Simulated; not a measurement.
**Charge state +1 of V_B in BP (F-43m)**

Wanted: the geometry of V_B at charge +1 in BP (F-43m), and the states that it brings. We take a cell of 54 host atoms with 1 B taken out.

Main program and level: unnamed code; plane-wave PAW DFT, r2SCAN; relaxation and single points of a defect supercell at fixed charge in a uniform background.

### Step 1. Starting point

The cell holds 53 atoms: 26 B and 27 P. Cell: a = 9.479 Å, b = 9.479 Å, c = 9.479 Å, α = 60.0°, β = 60.0°, γ = 60.0°. It derives from BP (space group F-43m). Nearest the centre at fractional (0.667, 0.333, 0.667): P22 at 1.93 Å, P40 at 1.93 Å, P28 at 1.93 Å, P24 at 1.93 Å, B41 at 3.16 Å, B37 at 3.16 Å, B35 at 3.16 Å, B43 at 3.16 Å. The cell carries charge +1.

As a file:

```xyz
53
Lattice="0.0000 6.7025 6.7025 6.7025 0.0000 6.7025 6.7025 6.7025 0.0000" Properties=species:S:1:pos:R:3 pbc="T T T"
B     0.0000    0.0000    0.0000
P     3.3512    3.3512    3.3512
B     2.2342    2.2342    0.0000
P     5.5854    5.5854    3.3512
B     4.4683    4.4683    0.0000
P     7.8196    7.8196    3.3512
B     2.2342    0.0000    2.2342
P     5.5854    3.3512    5.5854
B     4.4683    2.2342    2.2342
P     7.8196    5.5854    5.5854
B     6.7025    4.4683    2.2342
P    10.0537    7.8196    5.5854
B     4.4683    0.0000    4.4683
P     7.8196    3.3512    7.8196
B     6.7025    2.2342    4.4683
P    10.0537    5.5854    7.8196
B     8.9367    4.4683    4.4683
P    12.2879    7.8196    7.8196
B     0.0000    2.2342    2.2342
P     3.3512    5.5854    5.5854
B     2.2342    4.4683    2.2342
P     5.5854    7.8196    5.5854
B     4.4683    6.7025    2.2342
P     7.8196   10.0537    5.5854
B     2.2342    2.2342    4.4683
P     5.5854    5.5854    7.8196
B     4.4683    4.4683    4.4683
P     7.8196    7.8196    7.8196
B     6.7025    6.7025    4.4683
P    10.0537   10.0537    7.8196
B     4.4683    2.2342    6.7025
P     7.8196    5.5854   10.0537
B     6.7025    4.4683    6.7025
P    10.0537    7.8196   10.0537
B     8.9367    6.7025    6.7025
P    12.2879   10.0537   10.0537
B     0.0000    4.4683    4.4683
P     3.3512    7.8196    7.8196
B     2.2342    6.7025    4.4683
P     5.5854   10.0537    7.8196
B     4.4683    8.9367    4.4683
P     7.8196   12.2879    7.8196
B     2.2342    4.4683    6.7025
P     5.5854    7.8196   10.0537
B     4.4683    6.7025    6.7025
P     7.8196   10.0537   10.0537
P    10.0537   12.2879   10.0537
B     4.4683    4.4683    8.9367
P     7.8196    7.8196   12.2879
B     6.7025    6.7025    8.9367
P    10.0537   10.0537   12.2879
B     8.9367    8.9367    8.9367
P    12.2879   12.2879   12.2879
```

Known beforehand: the electronic dielectric constant, 9.31, and the static one, 9.42, computed on the host (DFPT, PBEsol, on the r2SCAN cell), and a cell off the functional's own equilibrium shifts the ionic part.

The relaxed host is scaled by −1.5 % along all axes; the dielectric constants are those of the unstrained host.

The cell's shortest repeat is 9.5 Å.

### Step 2. Relaxing the atoms, r2SCAN

Each atom starts 0.05 Å or so off its site in a random direction: a symmetric start keeps its symmetry, and would miss off-centre moves and Jahn–Teller distortions. Forces are taken on a 2×2×2 shifted mesh. The cell holds 1 electron fewer than the neutral one, with a uniform background that keeps it neutral on the whole.

File qp1.relax/input.yaml:

```yaml
crystal:
  lattice:
    - [0.0, 2.23416263, 2.23416263]
    - [2.23416263, 0.0, 2.23416263]
    - [2.23416263, 2.23416263, 0.0]
  atoms:
    - { symbol: B, position: [0.0, 0.0, 0.0] }
    - { symbol: P, position: [0.75, 0.75, 0.75] }
  supercell: [3, 3, 3]
  defects: [{ vacancy: 46 }]
total_charge: 1
basis:
  ecutwfc: 500
  xc_grid: 2
hamiltonian:
  xc: r2scan
  pseudopotentials: { kind: paw, paw: { folder: soft_1 } }
kpoints:
  mp_grid: { grid: [2, 2, 2], shift: [0.5, 0.5, 0.5] }
scf:
  occupations: { method: fixed }
  max_iter: 80
output:
  forces: true
  charged_corrections: { epsilon: 9.31, static_epsilon: 9.42 }
relax:
  f_tol: 0.02
  max_steps: 80
  random_displacement: { amplitude: 0.05, seed: 8800 }
checkpoint:
  write: "../qp1.relax.run"
  compress: false
  write_wavefunctions: true
  write_every: 100000
```

Run with:

```
$ dft run input.yaml --threads 8 --pin off --max-ram 15073MiB --backend cpu --events-out ev --progress --plain --runs-dir out
```

Numbers of over 12 decimals in the logs are rounded to 6 here.

The log of the run:

```text
[... repeated set-up lines and file paths are left out, and long positions are rounded to six places ...]
Engine: dft, x86_64-unknown-linux-gnu
Pseudopotentials: kind: paw
Pseudopotential: B, paw, valence charge 3, recommended cutoff 500 eV (meta_gga), soft_1/B.paw
Pseudopotential: P, paw, valence charge 5, recommended cutoff 500 eV (meta_gga), soft_1/P.paw
Functional definition: r2SCAN
  parameter k0 = 0.174
  parameter k1 = 0.065
  parameter a1 = 4.9479
  exchange = r2scan_x(k0 = k0, k1 = k1, a1 = a1)
  correlation = r2scan_c
Crystal: 53 atoms, lattice volume = 602.196 Å³
Basis set: ecut = 500 eV, 15353 PW (Γ), exchange–correlation on 144×144×144 points (8 copies of the dense FFT grid, shifted against one another)
Bands: 159, of which v1, the nominal top of the filled ones, is band 106 counted from 1 (105 counted from 0)
Symmetry: 1 space group operations
k-points: 4 of 8 (time reversal used)
Non-local potential: B, projectors of the file, l = 0: 2, l = 1: 2, l = 2: 1
Non-local potential: P, projectors of the file, l = 0: 2, l = 1: 2, l = 2: 1
PAW form: soft (Blöchl's): semilocal exchange-correlation on the pseudo side does not see the compensation charge
PAW frozen core: B, regenerated for the run's functional (the file was generated under x = pbe(κ = 0.804, μ = 0.219515), c = pbe(β = 0.066725))
PAW frozen core: P, regenerated for the run's functional (the file was generated under x = pbe(κ = 0.804, μ = 0.219515), c = pbe(β = 0.066725))
PAW one-centre angular grid: B, 302 points (default); XC on 223 of its mesh's 2233 points in the sphere
PAW one-centre angular grid: P, 302 points (default); XC on 160 Gauss nodes
Initial density: superposition of atomic densities (chi_scale 0.1, normalization cell, long waves kept (reshape's long-wave potential 0.02 eV rms))
Initial wavefunctions: pseudopotential atomic-orbital guess
Functional: x = r2scan, c = r2scan; τ floored in thin density (d = 2e-4 eV/Å³)
SCF iter   1: F=—  HF=-24610.357435 eV  |F-HF|=—  |Δ(HF+E_count)|=         —  Δρ=9.22e-2  dr2=5.95e1  dr2_τ=6.31e0  ethr=3.10e-3  ⟨swp⟩=5.0  Hψ=2266  notcnv=0  defer=199
preconditioner: auto → Resta (q_TF=auto, 2.293 Å⁻¹)  ε∞=4.5  [insulator: Δε(μ)=0.214 eV  Ē_g=11.838 eV  n_scr=112 (ndim 8)  ℏωp=22.0 eV  f_vac=0.000  ε∞_Penn≈4.5]
SCF iter   2: F=—  HF=-24598.753454 eV  |F-HF|=—  |Δ(HF+E_count)|=    1.16e1  Δρ=4.45e-2  dr2=1.17e1  dr2_τ=2.75e-1  ethr=3.10e-3  ⟨swp⟩=3.0  Hψ=1108  notcnv=0  defer=204
SCF iter   3: F=—  HF=-24597.501288 eV  |F-HF|=—  |Δ(HF+E_count)|=    1.25e0  Δρ=9.56e-3  dr2=5.80e-1  dr2_τ=1.65e-2  ethr=3.10e-3  ⟨swp⟩=3.0  Hψ=1100  notcnv=0  defer=204
SCF iter   4: F=—  HF=-24597.532747 eV  |F-HF|=—  |Δ(HF+E_count)|=   3.15e-2  Δρ=1.51e-3  dr2=1.58e-2  dr2_τ=1.00e-3  ethr=2.74e-4  ⟨swp⟩=3.0  Hψ=887  notcnv=0  defer=204
SCF iter   5: F=—  HF=-24597.537054 eV  |F-HF|=—  |Δ(HF+E_count)|=   4.31e-3  Δρ=5.41e-4  dr2=3.91e-3  dr2_τ=1.41e-4  ethr=7.47e-6  ⟨swp⟩=3.5  Hψ=969  notcnv=0  defer=204
SCF iter   6: F=—  HF=-24597.536662 eV  |F-HF|=—  |Δ(HF+E_count)|=   3.92e-4  Δρ=1.37e-4  dr2=1.03e-4  dr2_τ=6.38e-6  ethr=1.84e-6  ⟨swp⟩=2.0  Hψ=733  notcnv=0  defer=204
SCF iter   7: F=-24597.536695 eV  HF=-24597.536697 eV  |F-HF|=1.46e-6  |Δ(HF+E_count)|=   3.45e-5  Δρ=2.82e-5  dr2=5.29e-6  dr2_τ=3.25e-7  ethr=4.72e-9  ⟨swp⟩=3.8  Hψ=2398  notcnv=0
SCF 1 converged in 7 iterations: F = -24597.536695 eV  dr2 = 5.29e-6
  greatest PAW one-centre occupation: 0.783 electrons in one spin orbital (limit 2), on the P atom at site 23 (counted from 0), in its partial waves of l = 0
relax step   1: F+E_penalty+E_count = -24597.53669530 eV  Δ(F+E_penalty+E_count) = +0.000e0 eV  max|allowed force component| = 1.739e0 eV/Å  Δτ_max = 0.0000 Å  (7 SCF iters, dr2 threshold 1.00e-5 eV, accepted)
[... the SCF cycles and remarks between the steps are left out from here to the last step ...]
relax step   2: F+E_penalty+E_count = -24598.85979015 eV  Δ(F+E_penalty+E_count) = -1.323e0 eV  max|allowed force component| = 9.827e-1 eV/Å  Δτ_max = 0.0614 Å  (5 SCF iters, dr2 threshold 1.00e-4 eV, accepted)
relax step   3: F+E_penalty+E_count = -24599.15960699 eV  Δ(F+E_penalty+E_count) = -2.998e-1 eV  max|allowed force component| = 4.012e-1 eV/Å  Δτ_max = 0.1689 Å  (5 SCF iters, dr2 threshold 6.04e-5 eV, accepted)
relax step   4: F+E_penalty+E_count = -24599.23341275 eV  Δ(F+E_penalty+E_count) = -7.381e-2 eV  max|allowed force component| = 6.966e-2 eV/Å  Δτ_max = 0.1655 Å  (5 SCF iters, dr2 threshold 2.68e-5 eV, accepted)
relax step   5: F+E_penalty+E_count = -24599.22832594 eV  Δ(F+E_penalty+E_count) = +5.087e-3 eV  max|allowed force component| = 1.442e-1 eV/Å  Δτ_max = 0.0483 Å  (6 SCF iters, rejected (line search))
SCF iter   1: F=—  HF=-24599.233018 eV  |F-HF|=—  |Δ(HF+E_count)|=         —  Δρ=7.80e-4  dr2=3.94e-3  dr2_τ=2.19e-3  ethr=1.60e-5  ⟨swp⟩=6.0  Hψ=1314  notcnv=0  defer=204
SCF iter   2: F=—  HF=-24599.235721 eV  |F-HF|=—  |Δ(HF+E_count)|=   2.70e-3  Δρ=4.19e-4  dr2=7.91e-4  dr2_τ=9.15e-6  ethr=1.86e-6  ⟨swp⟩=2.0  Hψ=1023  notcnv=0  defer=204
SCF iter   3: F=—  HF=-24599.235695 eV  |F-HF|=—  |Δ(HF+E_count)|=   2.60e-5  Δρ=7.37e-5  dr2=2.38e-5  dr2_τ=9.08e-7  ethr=3.73e-7  ⟨swp⟩=2.2  Hψ=756  notcnv=0  defer=204
SCF iter   4: F=—  HF=-24599.235524 eV  |F-HF|=—  |Δ(HF+E_count)|=   1.71e-4  Δρ=1.82e-5  dr2=2.22e-6  dr2_τ=1.39e-7  ethr=1.12e-8  ⟨swp⟩=2.2  Hψ=847  notcnv=0  defer=204
SCF iter   5: F=—  HF=-24599.235525 eV  |F-HF|=—  |Δ(HF+E_count)|=   5.36e-7  Δρ=4.61e-6  dr2=1.63e-7  dr2_τ=6.10e-9  ethr=1.05e-9  ⟨swp⟩=3.0  Hψ=878  notcnv=0  defer=204
SCF iter   6: F=-24599.235525 eV  HF=-24599.235525 eV  |F-HF|=1.01e-9  |Δ(HF+E_count)|=   8.05e-8  Δρ=1.31e-6  dr2=1.69e-8  dr2_τ=6.76e-10  ethr=4.72e-11  ⟨swp⟩=5.0  Hψ=1814  notcnv=0
SCF 6 converged in 6 iterations: F = -24599.235525 eV  dr2 = 1.69e-8
relax step   6: F+E_penalty+E_count = -24599.23552473 eV  Δ(F+E_penalty+E_count) = -2.112e-3 eV  max|allowed force component| = 8.410e-3 eV/Å  Δτ_max = 0.0144 Å  (6 SCF iters, accepted)
NSCF: frozen V_eff on 4 k-points
the band table was solved once a step of the walk had ended and its energy, with any forces and stress, was formed, with the checks that follow a solve (3861 applications of the Hamiltonian). They found nothing against the state; [...]
iter 1 solved again at ethr=8.03e-12 eV; its pass at ethr=3.10e-3 eV (dr2=1.70e-8 eV) is discarded
SCF iter   1: F=—  HF=-24599.235525 eV  |F-HF|=—  |Δ(HF+E_count)|=         —  Δρ=1.32e-6  dr2=1.70e-8  dr2_τ=6.76e-10  ethr=8.03e-12  ⟨swp⟩=1.0  Hψ=1768  notcnv=0
SCF iter   2: F=-24599.235525 eV  HF=-24599.235525 eV  |F-HF|=2.76e-9  |Δ(HF+E_count)|=   3.42e-9  Δρ=7.72e-7  dr2=3.82e-9  dr2_τ=7.13e-11  ethr=8.00e-12  ⟨swp⟩=4.0  Hψ=1351  notcnv=0
SCF 7 converged in 2 iterations: F = -24599.235525 eV  dr2 = 3.82e-9
NSCF: frozen V_eff on 4 k-points
the band table was solved once a step of the walk had ended and its energy, with any forces and stress, was formed, with the checks that follow a solve (2421 applications of the Hamiltonian). They found nothing against the state; [...]
SCF converged after 2 iterations
Free energy (F): -24599.235525 eV
Harris-Foulkes:  -24599.235525 eV  (|F-HF|=2.76e-9)
Internal energy: -24599.235525 eV  (E = F + TS)
E sigma→0 (E₀):  -24599.235525 eV
Fermi energy:    9.719820 eV
--- Per-component energies (eV) ---
  E_band       = 562.498531
  E_kinetic    = 3239.787160
  E_local      = -1615.532681  (includes V_loc(G=0)·N_el)
  E_nonlocal   = 1045.930525
  E_hartree    = 471.699636
  E_xc         = -2712.715952
  E_vxc        = -2907.385716  (∫ρ·V_xc dr)
  E_paw        = -17354.615023  (= ΣΔE_a)
  E_vpaw       = -275.673417  (= ΣTr[D̂ρ^β])
  E_aug_tail   = 0.000007  (compensation charges beyond the density's cutoff)
  E_vtau       = 131.973592  (kinetic-family band-sum trace: ∫τ·v_τ [+ j·A + Jᵃ·Aᵃ] dr)
  E_ewald      = -7670.856959
  E_core_change = -2.932238  (= ΣΔE_core)
  E_smearing   = -0.000000  (= −TS)
  E_closure    = 0.000000  (closes the sum)
  E_deformation_potential = 16.774500  (in the stress; not in F)
  Σ components = -24599.235525   (vs F -24599.235525, Δ=0.00e0)
--- Forces (eV/Å), atoms counted from 1 ---
  atom   1  B     -0.00153434     0.00044297    -0.00121901
  atom   2  P     -0.00191747     0.00512409     0.00064270
  [... 2 atoms left out ...]
  atom   5  B     -0.00288749     0.00335032    -0.00308330
  [... 5 atoms left out ...]
  atom  11  B     -0.00164913     0.00039026     0.00434382
  [... 10 atoms left out ...]
  atom  22  P     -0.00386327    -0.00478913    -0.00582531
  [... 1 atom left out ...]
  atom  24  P     -0.00173292    -0.00365199     0.00743373
  atom  25  B      0.00486268    -0.00290906    -0.00398728
  [... 2 atoms left out ...]
  atom  28  P      0.00223691    -0.00034733    -0.00197644
  [... 6 atoms left out ...]
  atom  35  B     -0.00067400     0.00088147    -0.00179355
  [... 4 atoms left out ...]
  atom  40  P      0.00515072     0.00011515    -0.00130540
  [... 2 atoms left out ...]
  atom  43  B      0.00524322     0.00119583    -0.00285613
  [... 8 atoms left out ...]
  atom  52  B      0.00098940     0.00153672     0.00032326
  [... 1 atom left out ...]
  max |Σ_I F_I| component: 1.25e-3 eV/Å
--- Charged-cell corrections in eV (Makov–Payne, q = +1.000 e, ε = 9.420) ---
  F (periodic)     = -24599.235525  (uncorrected; the corrections below are reported, never added to it)
  E_corr1          = +0.261415  (monopole, q²α_M/2εL)
  F Makov-Payne    = -24598.974109  (F + E_corr1; no measured alignment; for a localised charge, not one spread in a band: unchecked)
  no potential alignment in this run, which stands beside a crystal: run the host's input off dft write-host-input, and read the two finished runs by dft place-levels (neither reads a slab, a wire or a sheet, whose cell leaves a vacuum)
--- Band table (eV) ---
  k-point 0: bands = ["-6.8309", "-5.7696", "-5.1082", "-5.1081", [... 151 left out ...] "15.7693", "16.1123", "16.1124", "16.1270"]
  k-point 1: bands = ["-6.4784", "-6.1184", "-5.7523", "-5.4403", [... 151 left out ...] "16.0313", "16.1762", "16.1896", "16.2609"]
  [... further k-points left out ...]
--- Relaxed structure (6 steps of the walk, 5 accepted, 0 SCFs on fresh bases) ---
  F+E_penalty+E_count = -24599.23552473 eV   max|allowed force component| = 8.410e-3 eV/Å
  atoms:
    - { symbol: B, position: [-0.000474, -5.3458500755565474e-6, -8.991902394195605e-5] }
    - { symbol: P, position: [0.250452, 0.249088, 0.250867] }
    [... 2 atoms left out ...]
    - { symbol: B, position: [-0.003232, 0.000674, 0.667661] }
    [... 5 atoms left out ...]
    - { symbol: B, position: [-0.003010, 0.334296, 0.667701] }
    [... 10 atoms left out ...]
    - { symbol: P, position: [0.579918, 0.246867, 0.580292] }
    [... 1 atom left out ...]
    - { symbol: P, position: [0.581882, 0.248882, 0.920560] }
    - { symbol: B, position: [0.333644, 0.334281, -0.002831] }
    [... 2 atoms left out ...]
    - { symbol: P, position: [0.581992, 0.586982, 0.582329] }
    [... 6 atoms left out ...]
    - { symbol: B, position: [0.333659, 0.663753, 0.667681] }
    [... 4 atoms left out ...]
    - { symbol: P, position: [0.920061, 0.248945, 0.582287] }
    [... 2 atoms left out ...]
    - { symbol: B, position: [0.667327, 0.334291, -0.002619] }
    [... 8 atoms left out ...]
    - { symbol: B, position: [0.667328, 0.663982, 0.667695] }
    [... 1 atom left out ...]
```

Wall time 70 s (8 threads of Intel Xeon Platinum 8375C at 2.90GHz (Ice Lake), shared host); peak memory 3 GiB.

Step by step:

| step | energy less that of the first step (eV) | largest force component (eV/Å) |
| --- | --- | --- |
| 1 | 0.0000 | 1.7385 |
| 2 | -1.3231 | 0.9827 |
| 3 | -1.6229 | 0.4012 |
| 4 | -1.6967 | 0.0697 |
| 5 | -1.6916 | 0.1442 |
| 6 | -1.6988 | 0.0084 |

Relaxation step 5 was tried and not accepted.

The atoms that moved most (Å, from the sites as typed, ahead of the random displacement, the mean shift of all atoms taken out):

| atom | dx | dy | dz | length |
| --- | --- | --- | --- | --- |
| P22 | -0.040 | -0.040 | -0.040 | 0.069 |
| P24 | 0.020 | 0.020 | -0.013 | 0.031 |
| P40 | -0.013 | 0.019 | 0.020 | 0.030 |
| P28 | 0.019 | -0.012 | 0.019 | 0.030 |
| B50 | -0.014 | 0.012 | -0.011 | 0.022 |
| B35 | -0.011 | 0.012 | -0.014 | 0.022 |
| B5 | 0.012 | -0.012 | -0.013 | 0.022 |
| B9 | 0.012 | -0.013 | -0.011 | 0.022 |

The largest force component ends at 0.0084 eV/Å, within the tolerance of 0.02 eV/Å. The energy fell by 1.70 eV, counted from the randomly displaced start.

Neighbours of the ideal centre at the end:

| atom | distance (Å) |
| --- | --- |
| P40 | 1.961 |
| P28 | 1.963 |
| P24 | 1.965 |
| P22 | 2.009 |
| B11 | 3.141 |
| B9 | 3.141 |
| B5 | 3.141 |
| B52 | 3.142 |
| B43 | 3.142 |
| B50 | 3.142 |
| B37 | 3.143 |
| B35 | 3.144 |
| B25 | 3.145 |
| B45 | 3.153 |
| B41 | 3.154 |
| B29 | 3.155 |

(Continued in part 2 of 2.)

[Logs are printed without paths, hosts, clocks, repeated set-up lines and the standing remarks that a program may print on its own settings, such as how far it seeks lower states.]

[Hosts, paths, dates, database ids (printed as entryN), source tags and the programs' standing remarks are cut or masked in the printed files.]

[A defect's name tells the site on which it was built; relaxed atoms can leave that site.]

[For some hosts the program warned that the k-mesh of the response run may be too coarse for force constants and the static dielectric constant; such warnings are not shown here.]
